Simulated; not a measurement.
## LuN (Fm-3m): vibrational entropy S against temperature, fitted and tested on a withheld row

System: LuN (Fm-3m), 1 Lu and 1 N in the cell. Cell as run: a = 3.325, b = 3.325, c = 3.325 Å, angles 60.0, 60.0, 60.0°, 2 atoms. From the study “Lattice dynamics of LuN (Fm-3m)”.

Method: DFT PBEsol, scalar-relativistic, plane waves, PAW; PAW set soft_1. Settings shared by all rows: cutoff 420 eV, 16×16×16 k-mesh, 4×4×4 q-mesh, Methfessel-Paxton occupations, smearing width 0.2 eV, PAW set soft 1. The program's warnings: eigensolver not converged. Spin-orbit coupling is left out, which can matter for the heavy elements here. A phonon run warned that its eigensolver left some bands unconverged in a pass. These are harmonic frequencies at zero temperature: anharmonic shifts, linewidths and thermal expansion are left out.

Harmonic thermodynamic functions per atom, from the density of states. Interpolated from a 4×4×4 q mesh.

The table, with one value held back:

| temperature (K) | vibrational entropy S (J/mol-atom/K) |
| --- | --- |
| 0 | 0.00 |
| 50 | 1.68 |
| 100 | 6.57 |
| 200 | 16.00 |
| 300 | 23.72 |
| 400 | 29.91 |
| 500 | ? |
| 600 | 39.27 |
| 700 | 42.94 |
| 800 | 46.16 |
| 900 | 49.02 |
| 1000 | 51.60 |

What vibrational entropy S should the row at temperature = 500 K hold? Fit a suitable law to the other rows.

**Law.** At high temperature the harmonic entropy is S = 3R [ln(T/θ₀) + 1] + b/T², with kθ₀ the geometric mean of ħω, so S − 3R ln T is a straight line in 1/T² (3R = 24.943 J/(mol K), T in K). Only rows from 300 K up are used. In symbols, S − 3R ln T = c0 + c1 (10⁴/T²), with vibrational entropy S in J/mol-atom/K.

**Fit.** Least squares on 7 rows: the means are 0.0371096 for 10⁴/T² and -120.112 for S − 3R ln T; the sums about the means are Sxx = 0.00829651 and Sxy = 0.177089. So c1 = Sxy/Sxx = 21.345 and c0 = -120.112 − c1 × 0.0371096 = -120.904.

```csv
temperature (K),10⁴/T²,S − 3R ln T,computed,fit,computed − fit
300,0.11111,-118.5517,23.72,23.739,-0.019
400,0.0625,-119.5375,29.91,29.878,0.032
600,0.027778,-120.2912,39.27,39.250,0.020
700,0.020408,-120.4662,42.94,42.938,0.002
800,0.015625,-120.5769,46.16,46.166,-0.006
900,0.012346,-120.6549,49.02,49.034,-0.014
1000,0.01,-120.7029,51.60,51.612,-0.012
```

The intercept is 3R (1 − ln θ₀), so θ₀ = exp(1 − c0/3R) = 346 K, or 241 cm⁻¹.

**Prediction.** At temperature = 500 K, 10⁴/T² = 0.04, the fit gives S − 3R ln T = -120.0502, so the law predicts 34.963 J/mol-atom/K. The computed value is 34.99 J/mol-atom/K, 0.027 above the prediction (0.1 % of it). The row lies between fitted rows, so this is an interpolation.

Measured cost: 7.2 min on 4 threads of Arm Neoverse V2, shared host (DFPT phonons, PBEsol, LuN, 2 atoms, k-mesh 16×16×16, cutoff 420 eV, q-mesh 4×4×4).

[Logs are printed without paths, hosts, clocks, repeated set-up lines and the standing remarks that a program may print on its own settings, such as how far it seeks lower states.]

[Hosts, paths, dates, database ids (printed as entryN), source tags and the programs' standing remarks are cut or masked in the printed files.]
